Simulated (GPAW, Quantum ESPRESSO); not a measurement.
## Sb (Antimony, Pm-3m): the Sb K absorption edge

What does one-electron theory with a core hole give for the Sb K edge of Sb (Antimony, Pm-3m)?

Program: Quantum ESPRESSO 7.5. Level of theory: X-ray absorption near-edge structure, plane-wave PAW LDA, one-electron final states by a Lanczos continued fraction. Results are calculated unless marked as measured.

This is not the structure that Sb takes at ambient pressure and room temperature (space group No. 166); it is a model or a phase of other conditions.

**1. Set-up**

Symmetry: Pm-3m, No. 221, cubic system. The conventional cell has a = 3.160 Å, b = 3.160 Å, c = 3.160 Å, α = 90.00°, β = 90.00°, γ = 90.00°. Sb has 6 Sb at 3.16 Å nearest.

**2. The field without a hole**

A plain self-consistent run shows whether there is a gap, which decides the set-up of the core-hole run.

scf.in

```
&control
   calculation='scf', prefix='x', pseudo_dir='../pp', outdir='tmp', tprnfor=.true.
/
&system
   ibrav=0, nat=1, ntyp=1, nbnd=7
   ecutwfc=40, ecutrho=220
   occupations='smearing', smearing='mv', degauss=0.015
/
&electrons
   conv_thr=1.0e-08, electron_maxstep=120
   mixing_beta=0.5
/
ATOMIC_SPECIES
Sb3 1.0 Sb.lda-n-kjpaw.UPF
CELL_PARAMETERS angstrom
  3.16000000 0.00000000 0.00000000
  0.00000000 3.16000000 0.00000000
  0.00000000 0.00000000 3.16000000
ATOMIC_POSITIONS crystal
Sb3  0.00000000 0.00000000 0.00000000
K_POINTS automatic
8 8 8 0 0 0
```

Sb.lda-n-kjpaw.ld1.in

```
&input
   title='Sb', zed=51., rel=1, iswitch=3, dft='PZ',
   config='[Kr] 5s2 5p3 4d10 5d-1'
/
&inputp
   file_pseudopw='Sb.lda-n-kjpaw.UPF', author='',
   lpaw=.true.,
   pseudotype=3,
   lloc=-1,
   rcloc=2.1,
   which_augfun='PSQ',
   rmatch_augfun_nc=.true.,
   nlcc=.true.,
   new_core_ps=.true.,
   rcore=2.0,
   tm=.true.,
   lgipaw_reconstruction=.true., use_paw_as_gipaw=.true.
/
6
5S  1  0  2.00  0.00  1.70  2.10  0.0
5S  1  0  0.00  6.30  1.70  2.10  0.0
5P  2  1  3.00  0.00  1.70  2.50  0.0
5P  2  1  0.00  6.30  1.70  2.50  0.0
5D  3  2  0.00  0.50  1.70  2.60  0.0
5D  3  2  0.00  4.30  1.70  2.60  0.0
```

Run with:

```console
> OMP_NUM_THREADS=1 mpirun --oversubscribe --bind-to none -np 4 pw.x -nk 4 -in scf.in > scf.out
```

The program printed:

```text
     [... banner and references ...]
using ibrav=0 with symmetry is DISCOURAGED, use correct ibrav instead

     G-vector sticks info
     --------------------

     Using Slab Decomposition

     bravais-lattice index     =            0
     lattice parameter (alat)  =       5.9715  a.u.
     unit-cell volume          =     212.9403 (a.u.)^3
     number of atoms/cell      =            1
     number of atomic types    =            1
     number of electrons       =         5.00
     number of Kohn-Sham states=            7
     kinetic-energy cutoff     =      40.0000  Ry
     charge density cutoff     =     220.0000  Ry
     scf convergence threshold =      1.0E-08
     mixing beta               =       0.5000
     number of iterations used =            8  plain     mixing
     Exchange-correlation= SLA  PZ   NOGX NOGC
                           (   1   1   0   0   0   0   0)

     celldm(1)=   5.971535  celldm(2)=   0.000000  celldm(3)=   0.000000
     celldm(4)=   0.000000  celldm(5)=   0.000000  celldm(6)=   0.000000

     crystal axes: (cart. coord. in units of alat)
               a(1) = (   1.000000   0.000000   0.000000 )
               a(2) = (   0.000000   1.000000   0.000000 )
               a(3) = (   0.000000   0.000000   1.000000 )

     reciprocal axes: (cart. coord. in units 2 pi/alat)
               b(1) = (  1.000000  0.000000  0.000000 )
               b(2) = (  0.000000  1.000000  0.000000 )
               b(3) = (  0.000000  0.000000  1.000000 )

     PseudoPot. #1 for Sb:     Pseudo is Projector augmented-wave + core cor, Zval =  5.0

     atomic species   valence    mass     pseudopotential
     Sb3               5.00     1.00000     Sb( 1.00)

     48 Sym. Ops., with inversion, found

   Cartesian axes

     site n.     atom                  positions (alat units)
         1        Sb3    tau(   1) = (   0.0000000   0.0000000   0.0000000  )

     number of k points=    35  Marzari-Vanderbilt smearing, width (Ry)=  0.0150
                       cart. coord. in units 2pi/alat
        k(    1) = (   0.0000000   0.0000000   0.0000000), wk =   0.0039062
        k(    2) = (   0.0000000   0.0000000   0.1250000), wk =   0.0234375
        k(    3) = (   0.0000000   0.0000000   0.2500000), wk =   0.0234375
        k(    4) = (   0.0000000   0.0000000   0.3750000), wk =   0.0234375
        k(    5) = (   0.0000000   0.0000000  -0.5000000), wk =   0.0117188
[...]
k(   33) = (   0.3750000   0.3750000  -0.5000000), wk =   0.0468750
        k(   34) = (   0.3750000  -0.5000000  -0.5000000), wk =   0.0234375
        k(   35) = (  -0.5000000  -0.5000000  -0.5000000), wk =   0.0039062

     Dense  grid:    11753 G-vectors     FFT dimensions: (  30,  30,  30)

     Smooth grid:     7153 G-vectors     FFT dimensions: (  25,  25,  25)

     Initial potential from superposition of free atoms

     starting charge       4.9995, renormalised to       5.0000
     Starting wfcs are    4 randomized atomic wfcs +    3 random wfcs
     Checking if some PAW data can be deallocated...

     per-process dynamical memory:    15.1 Mb

     Self-consistent Calculation

     iteration #  1     ecut=    40.00 Ry     beta= 0.50
     Davidson diagonalization with overlap
     ethr =  1.00E-02,  avg # of iterations =  6.9

     Threshold (ethr) on eigenvalues was too large:
     Diagonalizing with lowered threshold

     Davidson diagonalization with overlap
     ethr =  4.16E-05,  avg # of iterations =  4.7

     total energy              =    -336.61350760 Ry
     estimated scf accuracy    <       0.00202830 Ry

     iteration #  2     ecut=    40.00 Ry     beta= 0.50
     Davidson diagonalization with overlap
     ethr =  4.06E-05,  avg # of iterations =  1.0

     total energy              =    -336.61346543 Ry
     estimated scf accuracy    <       0.00046373 Ry

     iteration #  3     ecut=    40.00 Ry     beta= 0.50
     Davidson diagonalization with overlap
     ethr =  9.27E-06,  avg # of iterations =  1.8

     total energy              =    -336.61347875 Ry
     estimated scf accuracy    <       0.00000322 Ry

     iteration #  4     ecut=    40.00 Ry     beta= 0.50
     Davidson diagonalization with overlap
     ethr =  6.44E-08,  avg # of iterations =  4.2

     total energy              =    -336.61348145 Ry
     estimated scf accuracy    <       0.00000005 Ry

     iteration #  5     ecut=    40.00 Ry     beta= 0.50
     Davidson diagonalization with overlap
     ethr =  9.36E-10,  avg # of iterations =  2.7

     End of self-consistent calculation

          k = 0.0000 0.0000 0.0000 (   925 PWs)   bands (ev):

    -6.3747   8.7436   8.7436   8.7436  12.7968  12.7968  13.4607

          k = 0.0000 0.0000 0.1250 (   908 PWs)   bands (ev):

    -6.1641   6.6690   8.9436   8.9436  12.9885  13.4166  15.5107

          k = 0.0000 0.0000 0.2500 (   908 PWs)   bands (ev):

    -5.5591   3.7933   9.4906   9.4906  13.5523  14.0444  19.1719

          k = 0.0000 0.0000 0.3750 (   888 PWs)   bands (ev):

    -4.7059   1.4778  10.1765  10.1765  14.4135  15.0632  18.3227

          k = 0.0000 0.0000-0.5000 (   884 PWs)   bands (ev):

    -4.1858   0.4596  10.5294  10.5294  15.0473  16.2299  16.8906

          k = 0.0000 0.1250 0.1250 (   917 PWs)   bands (ev):

[...]
k = 0.0000 0.1250-0.5000 (   898 PWs)   bands (ev):

[...]
k = 0.0000 0.2500-0.5000 (   900 PWs)   bands (ev):

[...]
k = 0.0000 0.3750-0.5000 (   900 PWs)   bands (ev):

[...]
k = 0.0000-0.5000-0.5000 (   888 PWs)   bands (ev):

[...]
k = 0.1250 0.1250-0.5000 (   910 PWs)   bands (ev):

[...]
k = 0.1250 0.2500-0.5000 (   918 PWs)   bands (ev):

[...]
k = 0.1250 0.3750-0.5000 (   910 PWs)   bands (ev):

[...]
k = 0.1250-0.5000-0.5000 (   908 PWs)   bands (ev):

[...]
k = 0.2500 0.2500 0.3750 (   912 PWs)   bands (ev):

[...]
k = 0.2500 0.2500-0.5000 (   920 PWs)   bands (ev):

[...]
k = 0.2500 0.3750 0.3750 (   926 PWs)   bands (ev):

[...]
k = 0.2500 0.3750-0.5000 (   922 PWs)   bands (ev):

[...]
k = 0.2500-0.5000-0.5000 (   920 PWs)   bands (ev):

[...]
k = 0.3750 0.3750 0.3750 (   913 PWs)   bands (ev):

[...]
k = 0.3750 0.3750-0.5000 (   922 PWs)   bands (ev):

    -0.6747   3.4122   4.6842   5.1763  10.3794  11.0900  12.2914

          k = 0.3750-0.5000-0.5000 (   920 PWs)   bands (ev):

    -0.0563   3.7881   3.7881   5.3274   9.8722  11.4661  11.4661

          k =-0.5000-0.5000-0.5000 (   912 PWs)   bands (ev):

     0.6147   4.1471   4.1471   4.1471  10.6626  10.6626  10.6626

     the Fermi energy is     5.5784 ev

!    total energy              =    -336.61348150 Ry
     total all-electron energy =    -12952.281321 Ry
     estimated scf accuracy    <          6.9E-09 Ry
     smearing contrib. (-TS)   =      -0.00013337 Ry
     internal energy E=F+TS    =    -336.61334812 Ry

     The total energy is F=E-TS. E is the sum of the following terms:
     one-electron contribution =       4.28609609 Ry
     hartree contribution      =       0.43438985 Ry
     xc contribution           =     -12.22484247 Ry
     ewald contribution        =     -11.87842697 Ry
     one-center paw contrib.   =    -317.23056462 Ry

     convergence has been achieved in   5 iterations

     Forces acting on atoms (cartesian axes, Ry/au):

     atom    1 type  1   force =     0.00000000    0.00000000    0.00000000

     Total force =     0.000000     Total SCF correction =     0.000000

     XML data file, charge density, pseudopotentials, collected wavefunctions

=------------------------------------------------------------------------------=
   JOB DONE.
=------------------------------------------------------------------------------=
```

Run time: 1.6 s. Hardware: 4 MPI ranks of Arm Neoverse V1, shared host; peak memory 0.06 GiB; 6.1 s of CPU time.

Absorbing atoms carry a label of their own (element plus a letter or digit), as the spectrum program needs them as separate species.

The mesh shows no gap, so the system is treated as a metal and the core electron is put at the Fermi level (neutral cell).

**3. Spectrum without a core hole, Sb atom 1**

Without a hole the spectrum is the empty density of states of the right symmetry on the absorber, weighted by matrix elements. It needs only the small cell and serves as the baseline.

The absorber has 6 Sb at 3.16 Å (octahedral, site symmetry m-3m).

xspectra.in

```
&input_xspectra
   calculation='xanes_dipole', edge='K'
   prefix='x', outdir='tmp', xiabs=1, xe0=5.5784
   xonly_plot=.false., x_save_file='xanes.sav'
   xniter=3000, xcheck_conv=20, xerror=0.005
   xcoordcrys=.false., xepsilon(1)=1, xepsilon(2)=0, xepsilon(3)=0
/
&plot
   xnepoint=501, xemin=-10, xemax=70, terminator=.true., cut_occ_states=.true.
   xgamma=0.4
/
&pseudos
   filecore='../Sb.wfc'
/
&cut_occ
   cut_desmooth=0.1, cut_stepl=0.05, cut_stepu=0.05, cut_ierror=1e-5
/
7 7 7 0 0 0
```

Run with:

```console
> OMP_NUM_THREADS=1 mpirun --oversubscribe --bind-to none -np 4 xspectra.x -nk 4 -in xspectra.in > xspectra.out
```

The program printed:

```text
     [... banner and references ...]
Reading input_file

     calculation: xanes_dipole

     xepsilon  [cartesian coordinates]:   1.000000   0.000000   0.000000

     xonly_plot: FALSE
        => complete calculation: Lanczos + spectrum plot

     filecore (core-wavefunction file): ../Sb.wfc

     main plot parameters:
        cut_occ_states: TRUE
        gamma_mode:  constant
        -> using xgamma [eV]:  0.40
        xemin [eV]: -10.00
        xemax [eV]:  70.00
        xnepoint:  501
        xe0 [eV]:   5.578400 (energy zero read in input file)

[...]
x_save_file name:
     ->  xanes.sav
     x_save_file version:  2

     ... End STEP 1 ...

     ... Begin STEP 2 ...

     The spectrum is calculated using the following parameters:
        xe0 [eV]:    5.5784
        the occupied states are elimintate from the spectrum
        xemin [eV]: -10.00
        xemax [eV]:  70.00
        xnepoint:  501
        constant broadening parameter [eV]:    0.400
        Core level energy [eV]: -0.3049E+05
         (from electron binding energy of neutral atoms in X-ray data booklet)

     Cross-section successfully written in xanes.dat

     ... End STEP 2 ...

                                END JOB XSpectra
```

Elapsed: 9 s, on 4 MPI ranks; peak memory 0.06 GiB.

The core hole lives too briefly for so narrow a line (tabulated full width 9.2 eV). The run keeps xgamma small, and the tables are broadened afterwards: Lorentzian half width 4.58 eV (not a setting of the program: the run's 0.4 eV curve was folded afterwards with a further Lorentzian).

The Sb K spectrum, Sb atom 1, no core hole (energy from the energy zero of the input (xe0, at the border of filled and empty states); intensity scaled to a mean of 1 over the first 20 eV; folded afterwards to Lorentzian half width 4.58 eV; the points at xe0, where the cut of filled states can leave a spike, are interpolated):

```
E (eV)  intensity
  -2.0       0.59
  -1.5       0.64
  -1.0       0.70
  -0.5       0.77
   0.0       0.83
   0.5       0.90
   1.0       0.97
   1.5       1.02
   2.0       1.08
   2.5       1.12
   3.0       1.15
   3.5       1.17
   4.0       1.18
   4.5       1.17
   5.0       1.16
   5.5       1.14
   6.0       1.12
   6.5       1.09
   7.0       1.06
   7.5       1.04
   8.0       1.01
   8.5       0.99
   9.0       0.97
   9.5       0.96
  10.0       0.95
  10.5       0.94
  11.0       0.93
  11.5       0.93
  12.0       0.92
  12.5       0.92
  13.0       0.92
  13.5       0.92
  14.0       0.92
  14.5       0.92
  15.0       0.93
  15.5       0.93
  16.0       0.93
  16.5       0.94
  17.0       0.95
  17.5       0.95
  18.0       0.96
  18.5       0.97
  19.0       0.97
  19.5       0.98
  20.0       0.99
  20.5       0.99
  21.0       1.00
  21.5       1.00
  22.0       1.01
  22.5       1.01
  23.0       1.01
  23.5       1.00
  24.0       1.00
  24.5       0.99
  25.0       0.98
  25.5       0.97
  26.0       0.96
  26.5       0.95
  27.0       0.94
  27.5       0.93
  28.0       0.93
  28.5       0.92
  29.0       0.91
  29.5       0.91
  30.0       0.90
  30.5       0.89
  31.0       0.89
  31.5       0.88
  32.0       0.88
```

Main maxima below 30 eV (height): 4.1 eV (1.18) and 22.6 eV (1.01). A K edge sees empty p states on the absorber.

**4. Supercell without a hole, the energy reference**

The photon energy needs a difference of total energies, so the cell and mesh of the coming hole run are first run without a hole.

scf.in

```
&control
   calculation='scf', prefix='x', pseudo_dir='../pp', outdir='tmp', tprnfor=.true.
/
&system
   ibrav=0, nat=4, ntyp=1, nbnd=14
   ecutwfc=40, ecutrho=220
   occupations='smearing', smearing='mv', degauss=0.015
/
&electrons
   conv_thr=4.0e-08, electron_maxstep=120
   mixing_beta=0.5
/
ATOMIC_SPECIES
Sb 1.0 Sb.lda-n-kjpaw.UPF
CELL_PARAMETERS angstrom
  3.16000000 3.16000000 3.16000000
  -3.16000000 3.16000000 -3.16000000
  -3.16000000 -3.16000000 3.16000000
ATOMIC_POSITIONS crystal
Sb   0.00000000 0.00000000 0.00000000
Sb   0.00000000 0.50000000 0.50000000
Sb   0.50000000 0.00000000 0.50000000
Sb   0.50000000 0.50000000 0.00000000
K_POINTS automatic
6 6 6 0 0 0
```

Run with:

```console
> OMP_NUM_THREADS=1 mpirun --oversubscribe --bind-to none -np 4 pw.x -nk 4 -in scf.in > scf.out
```

The program printed:

```text
     [... banner and references ...]
[banner, memory and clock lines left out]
Found identity + (  0.0000 -0.5000 -0.5000) symmetry
     This is a supercell, fractional translations are disabled
     using ibrav=0 with symmetry is DISCOURAGED, use correct ibrav instead

     G-vector sticks info

     bravais-lattice index     =            0
     lattice parameter (alat)  =      10.3430  a.u.
     unit-cell volume          =     851.7612 (a.u.)^3
[...]
convergence has been achieved in   6 iterations

     Forces acting on atoms (cartesian axes, Ry/au):

     atom    1 type  1   force =    -0.00000000    0.00000000    0.00000000
     atom    2 type  1   force =    -0.00000000    0.00000000    0.00000000
     atom    3 type  1   force =    -0.00000000    0.00000000    0.00000000
     atom    4 type  1   force =     0.00000000   -0.00000000   -0.00000000

     Total force =     0.000000     Total SCF correction =     0.000000

     XML data file, charge density, pseudopotentials, collected wavefunctions
[key lines of the parts left out:]
!    total energy              =   -1346.45444662 Ry
the Fermi energy is     5.7339 ev
```

The job ended after 5.5 s (4 MPI ranks; peak memory 0.11 GiB).

Reference energy: -704899.067 eV with the cores included.

**5. The atom with a core hole**

The final state has one core electron fewer, so a PAW data set is made for an atom with that hole.

Sb.lda-n-kjpaw-1sch.ld1.in

```
&input
   title='Sb', zed=51., rel=1, iswitch=3, dft='PZ',
   config='1s1 2s2 2p6 3s2 3p6 3d10 4s2 4p6 5s2 5p4 4d10 5d-1'
/
&inputp
   file_pseudopw='Sb.lda-n-kjpaw-1sch.UPF', author='',
   lpaw=.true.,
   pseudotype=3,
   lloc=-1,
   rcloc=2.1,
   which_augfun='PSQ',
   rmatch_augfun_nc=.true.,
   nlcc=.true.,
   new_core_ps=.true.,
   rcore=2.0,
   tm=.true.,
   zval=6,
   lgipaw_reconstruction=.true., use_paw_as_gipaw=.true.
/
6
5S  1  0  2.00  0.00  1.70  2.10  0.0
5S  1  0  0.00  6.30  1.70  2.10  0.0
5P  2  1  4.00  0.00  1.70  2.50  0.0
5P  2  1  0.00  6.30  1.70  2.50  0.0
5D  3  2  0.00  0.50  1.70  2.60  0.0
5D  3  2  0.00  4.30  1.70  2.60  0.0
```

Run with:

```console
> ld1.x < Sb.lda-n-kjpaw-1sch.ld1.in > Sb.lda-n-kjpaw-1sch.ld1.out
```

The program printed:

```text
     [... banner and references ...]
PAW data will be used for GIPAW calculation
     --------------------------- All-electron run ----------------------------

     Sb
     scalar relativistic calculation

     atomic number is 51.00
     dft =PZ   lsd =0 sic =0 latt =0  beta=0.20 tr2=1.0E-14
     Exchange-correlation= PZ
                           (   1   1   0   0   0   0   0)
     mesh =1243 r(mesh) =  98.80758 a.u. xmin = -7.00 dx = 0.01250
     1 Ry =  13.60569312 eV, c = 137.03599908

     n l     nl                  e(Ry)          e(Ha)          e(eV)
     1 0     1S 1( 1.00)     -2274.4241     -1137.2121    -30945.1168
     2 0     2S 1( 2.00)      -351.7115      -175.8557     -4785.2784
     2 1     2P 1( 6.00)      -319.2742      -159.6371     -4343.9470
[...]
3 2     3D 1(10.00)       -41.2815       -20.6408      -561.6638
[...]
4 2     4D 1(10.00)        -3.0857        -1.5428       -41.9825

     final scf error:  9.6E-15 reached in  40 iterations

     Etot =  -10703.794606 Ry,   -5351.897303 Ha, -145632.544664 eV

     Ekin =   11110.148294 Ry,    5555.074147 Ha,  151161.268246 eV
     Encl =  -26407.784882 Ry,  -13203.892441 Ha, -359296.217159 eV
     Eh   =    4891.750838 Ry,    2445.875419 Ha,   66555.660740 eV
     Exc  =    -297.908857 Ry,    -148.954429 Ha,   -4053.256491 eV

     normalization and overlap integrals

     s(1S/1S) =  1.000000  <r> =   0.0283  <r2> =    0.0011  r(max) =   0.0182
     s(1S/2S) = -0.014058
     s(1S/3S) = -0.005920
     s(1S/4S) = -0.002697
[...]
s(2S/2S) =  1.000000  <r> =   0.1210  <r2> =    0.0173  r(max) =   0.1021
[...]
s(2P/2P) =  1.000000  <r> =   0.1050  <r2> =    0.0135  r(max) =   0.0815
[...]
Ekin =   11110.148294 Ry,    5555.074147 Ha,  151161.268246 eV
     Encl =  -26407.784882 Ry,  -13203.892441 Ha, -359296.217159 eV
     Eh   =    4891.750838 Ry,    2445.875419 Ha,   66555.660740 eV
     Exc  =    -297.908857 Ry,    -148.954429 Ha,   -4053.256491 eV

     normalization and overlap integrals

[...]
s(3S/5S) = -0.000373
[...]
s(3P/5P) = -0.000259
     s(3D/3D) =  1.000000  <r> =   0.2968  <r2> =    0.1043  r(max) =   0.2389
     s(3D/4D) = -0.000624
     s(4S/4S) =  1.000000  <r> =   0.7696  <r2> =    0.6699  r(max) =   0.7087
     s(4S/5S) = -0.000236
     s(4P/4P) =  1.000000  <r> =   0.8222  <r2> =    0.7715  r(max) =   0.7358
     s(4P/5P) = -0.000164
     s(5S/5S) =  1.000000  <r> =   2.0916  <r2> =    4.9745  r(max) =   1.7872
     s(5P/5P) =  1.000000  <r> =   2.6620  <r2> =    8.2245  r(max) =   2.1558
     s(4D/4D) =  1.000000  <r> =   0.9716  <r2> =    1.1110  r(max) =   0.8132

     ------------------------ End of All-electron run ------------------------

     ---------------------- Testing the pseudopotential ----------------------

     Sb
     scalar relativistic calculation

     atomic number is 51.00   valence charge is  6.00
     dft = SLA  PZ   NOGX NOGC   lsd =0 sic =0 latt =0  beta=0.20 tr2=1.0E-14
     mesh =1243 r(mesh) =  98.80758 xmin = -7.00 dx = 0.01250

     n l     nl             e AE (Ry)        e PS (Ry)    De AE-PS (Ry)
     1 0     5S   1( 2.00)       -1.11146       -1.11146        0.00000
     2 1     5P   1( 4.00)       -0.45102       -0.45102        0.00000

     eps = 1.2E-15  iter =  3

     Etot =  -10703.794606 Ry,   -5351.897303 Ha, -145632.544664 eV
     Etotps =  -309.189382 Ry,    -154.594691 Ha,   -4206.735848 eV

     Ekin =      34.136596 Ry,      17.068298 Ha,     464.452052 eV
     Encl =     -58.614108 Ry,     -29.307054 Ha,    -797.485563 eV
     Ehrt =      13.196984 Ry,       6.598492 Ha,     179.554119 eV
     Ecxc =    -297.908855 Ry,    -148.954427 Ha,   -4053.256456 eV
     (Ecc =      -6.663477 Ry,      -3.331739 Ha,     -90.661225 eV)

     ---------------------- End of pseudopotential test ----------------------
```

The job ended after 0.85 s (1 MPI rank; peak memory 0.13 GiB).

Removing the core electron and adding it to the valence shell costs the free atom 30587.5 eV.

[end of part 1 of 2]

[Banner, clock and machine lines of the logs are left out without a mark of their own.]

[Logs are printed without paths, hosts, clocks, repeated set-up lines and the standing remarks that a program may print on its own settings, such as how far it seeks lower states.]

[Hosts, paths, dates, database ids (printed as entryN), source tags and the programs' standing remarks are cut or masked in the printed files.]

[Lists of maxima count a maximum above −3 eV only where it reaches 4 % of the highest in the window and stands out from its surroundings by 2 % of it (1.5 % where it reaches 55 %); shoulders and weaker maxima are passed over, and of the rest the first, up to two pre-edge ones and the few strongest are named.]
